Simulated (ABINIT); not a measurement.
Two runs on LiCl (Fm-3m).

```cif
data_structure
_symmetry_space_group_name_H-M 'P 1'
_symmetry_Int_Tables_number 1
_cell_length_a 3.6367
_cell_length_b 3.6367
_cell_length_c 3.6367
_cell_angle_alpha 60.000
_cell_angle_beta 60.000
_cell_angle_gamma 60.000
_cell_volume 34.01
loop_
_atom_site_label
_atom_site_type_symbol
_atom_site_fract_x
_atom_site_fract_y
_atom_site_fract_z
_atom_site_occupancy
Li1 Li 0.00000 0.00000 0.00000 1
Cl2 Cl 0.50000 0.50000 0.50000 1
```

The cell and positions come from the Crystallography Open Database and are kept as given unless a step says otherwise.

The first (ABINIT, G0W0 on PBE, norm-conserving files, 4×4×4 mesh, 256 bands, screening to 261.2 eV, Godby-Needs plasmon pole) moved the gap on the mesh from 6.28 eV to 9.02 eV.

What gap does the second give (ABINIT, evGW0 on PBE, norm-conserving files, 4×4×4 mesh, 256 bands, screening to 261.2 eV, Godby-Needs plasmon pole, carried to self-consistency)?

9.45 eV, that is +0.43 eV from the first. Updating the levels in G widens the gap a little.

The 4×4×4 mesh is coarse for this cell, which bears on the long-range parts of exchange and screening.

Wall times in the study that this comes from, which may hold more runs than are used here (ABINIT, PBE, LiCl, 2 atoms, cutoff 33 Ha), all on 4 MPI ranks of Intel Xeon Platinum 8259CL at 2.50GHz (Skylake/Cascade Lake), shared host:

| run | k-mesh | bands | screening cutoff | frequencies | runs | wall time |
| --- | --- | --- | --- | --- | --- | --- |
| SCF | 8×8×8 | – | – | – | 1 | 15 s |
| states at fixed density | 4×4×4 | 264 | – | – | 1 | 28 s |
| screening | 4×4×4 | 256 | 9.6 Ha | plasmon pole | 1 | 87 s |
| G0W0 self-energy | 4×4×4 | 256 | 9.6 Ha | plasmon pole | 1 | 49 s |
| evGW0 self-energy, one cycle | 4×4×4 | 256 | 9.6 Ha | plasmon pole | 4 | 12 to 15 min each |

Each time is that of one step. Some steps read the files of earlier runs, which need not all be listed here.

[Paths, hosts, dates, memory and timing lines, banners, echoed tables and standing remarks are left out of the program output.]

[Logs are printed without paths, hosts, clocks, repeated set-up lines and the standing remarks that a program may print on its own settings, such as how far it seeks lower states.]

[Runs of the session that timed out or met a known fault of the program may be left out.]

[Hosts, paths, dates, database ids (printed as entryN), source tags and the programs' standing remarks are cut or masked in the printed files.]

[G0W0 gaps are taken among the corrected bands and points alone; a level outside them can change the order at an edge.]

[Where the unnamed code stands beside ABINIT at settings called matched, ABINIT's density can come from a denser mesh and the files from another edition; pairs whose starting gaps differed by over 0.03 eV were left out, so agreement reads better than it is.]
